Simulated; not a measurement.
# Predicting a coupling of CaMn2As2 from a short series in isotropic strain

How does one exchange coupling of CaMn2As2 follow strain? One row of the series is withheld as a test of the fit.

Calculated with an electronic-structure code; PBEsol; plane-wave spin-polarised DFT, collinear, PAW, exchange couplings from one run's states; PAW set soft_1.

In doubt: couplings from runs with rigid moments are approximate, which bears on exchange couplings and what follows from them.

## (1) The starting structure

Symmetry: P-3m1, No. 164, trigonal system. The conventional cell has a = 4.000 Å, b = 4.000 Å, c = 6.996 Å, α = 90.00°, β = 90.00°, γ = 120.00°. Ca has 6 As at 2.99 Å nearest. Nearest to Mn lie 4 As at 2.41 to 2.44 Å. Nearest to As lie 4 Mn at 2.41 to 2.44 Å and 3 Ca at 2.99 Å. Farther neighbours are not listed.

## (2) The reference run

input.yaml reads:

```yaml
crystal:
  lattice:
    - [4.0003377127, 0.0, 0.0]
    - [-2.0001688564, 3.4643940829, 0.0]
    - [0.0, 0.0, 6.995535]
  atoms:
    - { symbol: Ca, position: [0.0, 0.0, 0.0] }
    - { symbol: Mn, position: [0.33333333, 0.66666667, 0.615869], spin: 3.1 }
    - { symbol: Mn, position: [0.66666667, 0.33333333, 0.384131], spin: -3.1 }
    - { symbol: As, position: [0.66666667, 0.33333333, 0.729099] }
    - { symbol: As, position: [0.33333333, 0.66666667, 0.270901] }
magnetization:
  spin_polarized: true
kpoints:
  mp_grid: { grid: [12, 12, 6] }
  band_path:
    path:
      - [0.0, 0.0, 0.0]
      - [0.5, 0.0, 0.0]
      - [0.3333333333, 0.3333333333, 0.0]
      - [0.0, 0.0, 0.0]
      - [0.0, 0.0, 0.5]
      - [0.5, 0.0, 0.5]
      - [0.3333333333, 0.3333333333, 0.5]
    npoints: 11
hamiltonian:
  xc: pbesol
  pseudopotentials: { kind: paw, paw: { folder: soft_1 }, xc_functional: pbe }
scf:
  occupations: { method: fermi_dirac, width: 0.1 }
  lower_state_search: "off"
output:
  write_bands: true
  eigenstates:
    nscf_kmesh: { grid: [12, 12, 6] }
    top_band: c70
    exchange_couplings: { magnetic: [{ species: Mn }], moments: rigid }
checkpoint:
  read: ground.run
```

Started as:

```sh
$ dft run input.yaml --threads 4 --pin off --max-ram 8192MiB --backend cpu --events-out ev --progress --plain --runs-dir out
```

Numbers of over 12 decimals in the logs are rounded to 6 here.

The log of the run:

```text
[...]
k-point 0 ↑: bands = [... 31 lower, 9.2173, 10.5664, 11.3965, 11.3965, 12.2427, 12.2427, 12.8158, 13.3533, ... 7 higher]
  k-point 1 ↑: bands = [... 31 lower, 9.2468, 10.4253, 11.3562, 11.3562, 12.2462, 12.2462, 12.4836, 13.7651, ... 7 higher]
  k-point 2 ↑: bands = [... 31 lower, 9.3078, 10.1538, 11.2733, 11.2733, 12.2604, 12.2604, 12.2651, 13.6279, ... 7 higher]
  k-point 99 ↓: bands = [... 31 lower, 8.9141, 9.1591, 9.6541, 9.7402, 11.2979, 11.6418, 11.9967, 12.6152, ... 7 higher]
[key lines of the parts left out:]
SCF converged after 3 iterations
Magnetization: -0.0000 μB (35.0000 up, 35.0000 down)
Free energy (F): -19159.887906 eV
Fermi energy:    11.058666 eV
```

Run time: 74 s. Hardware: 4 threads of Intel Xeon Platinum 8223CL at 3.00GHz (Skylake/Cascade Lake), shared host; peak memory 1.4 GiB; 4.8 min of CPU time.

The state is antiferromagnetic, the couplings are taken by the formula for rigid moments, and E = −Σ J_ij e_i·e_j over ordered pairs of unit vectors. The series follows the Mn–Mn pairs at 2.82 Å that are the strongest in this run. The other runs scale the cell and the atoms with it by 1 + ε, without relaxing, and converge the same order anew.

## (3) The series

| strain ε (%) | J (meV) | mean-field temperature (K) | largest moment (μB) | cheapest rotation on the mesh | gap |
| --- | --- | --- | --- | --- | --- |
| -4 | -19.17 | 322 | 2.47 | not negative | none |
| -2 | -30.91 | 504 | 2.82 | not negative | none |
| -1 | -35 | 563 | 2.97 | not negative | none |
| 0 | -38.04 | 603 | 3.11 | not negative | none |
| +1 | ? | ? | ? | ? | ? |
| +2 | -41.53 | 631 | 3.35 | not negative | none |
| +4 | -42.98 | 625 | 3.55 | not negative | none |

The cheapest rotation is the lowest energy of a small turn of the moments; a negative one marks a state that is not the lowest by its couplings. Wanted: J at strain ε = +1 %.

## (4) The fit

J is a net of several terms, and no law is assured; as a first guess try a power of the distance, |J| ∝ d^(−n), a straight line of ln|J| against ln(1 + ε): ln|J| = a + b ln(1 + ε), with n = −b.

| x = ln(1 + ε) | y = ln\|J\| | x − x̄ | y − ȳ | fit |
| --- | --- | --- | --- | --- |
| -0.04082 | 2.953 | -0.0388 | -0.558 | 3.150 |
| -0.02020 | 3.431 | -0.0182 | -0.0798 | 3.342 |
| -0.01005 | 3.555 | -0.00804 | 0.0444 | 3.436 |
| 0 | 3.639 | 0.00201 | 0.128 | 3.530 |
| 0.01980 | 3.726 | 0.0218 | 0.215 | 3.714 |
| 0.03922 | 3.761 | 0.0412 | 0.250 | 3.895 |

With x̄ = -0.002009 and ȳ = 3.511, least squares gives b = Σ(x − x̄)(y − ȳ)/Σ(x − x̄)² = 9.308 and a = ȳ − b x̄ = 3.530. At x = 0.009950 the line gives y = 3.622, so J = -37.4 meV.

## (5) Results

```yaml
j_predicted_by_the_fit: -37.4 meV
j_of_the_withheld_run: -40.2 meV
mean_field_temperature_of_the_withheld_run: 625 K
largest_moment_of_the_withheld_run: 3.23 μB
its_cheapest_rotation_and_gap: not negative, none
```

**Reading.** The fit predicts -37.4 meV, and the withheld run gave -40.2 meV: a miss of 7.0 %. The line holds the rows used within 22 % of J, so this law does not describe the series. No exponent is read from so poor a fit. At constrained moments the reference run gives -35.7 meV for these pairs.

What this leaves open: Computed site moments are counted inside spheres whose size follows the cell. Couplings at rigid moments can miss size and sign. Atoms were strained with the cell and not relaxed. Temperatures are mean-field values for classical spins, which lie above the model's own transition. Against total energies, these couplings put the other orders at 23 meV («antiferro q=(0,1/2,1/2) +−−+», self-consistent 72), 27 meV («antiferro q=(0,1/2,0) +−−+», self-consistent 80), 98 meV («antiferro q=(0,1/2,1/2) +−+−», self-consistent 138) and 248 meV («ferro ++», self-consistent 184) a magnetic atom above «antiferro +−» (free energies at a smearing of 0.1 eV; pairs out to 11.7 Å, the last 1 Å of which moves the sums by up to 1.4 meV; q in fractions of the reciprocal vectors of the smallest cell). The cell is a computed entry of a database, at its computed volume; whether it is the phase that this substance takes at low temperature was not checked, so the results belong to this structure alone. Left out of this account: 1 Monte Carlo run that failed a check (kept pairs that miss the full mean field or do not join the spins in all directions, a cold end out of equilibrium, or a doubtful anisotropy). The program's own search for lower states was off in the run that this rests on.

[Logs and program files are shortened in this print: banners, set-up blocks, solver, clock and traceback lines can be left out without a mark of their own.]

[Logs are printed without paths, hosts, clocks, repeated set-up lines and the standing remarks that a program may print on its own settings, such as how far it seeks lower states.]

[Hosts, paths, dates, database ids (printed as entryN), source tags and the programs' standing remarks are cut or masked in the printed files.]

[Where a cell is said to come from a database of computed structures, the database is the Materials Project.]
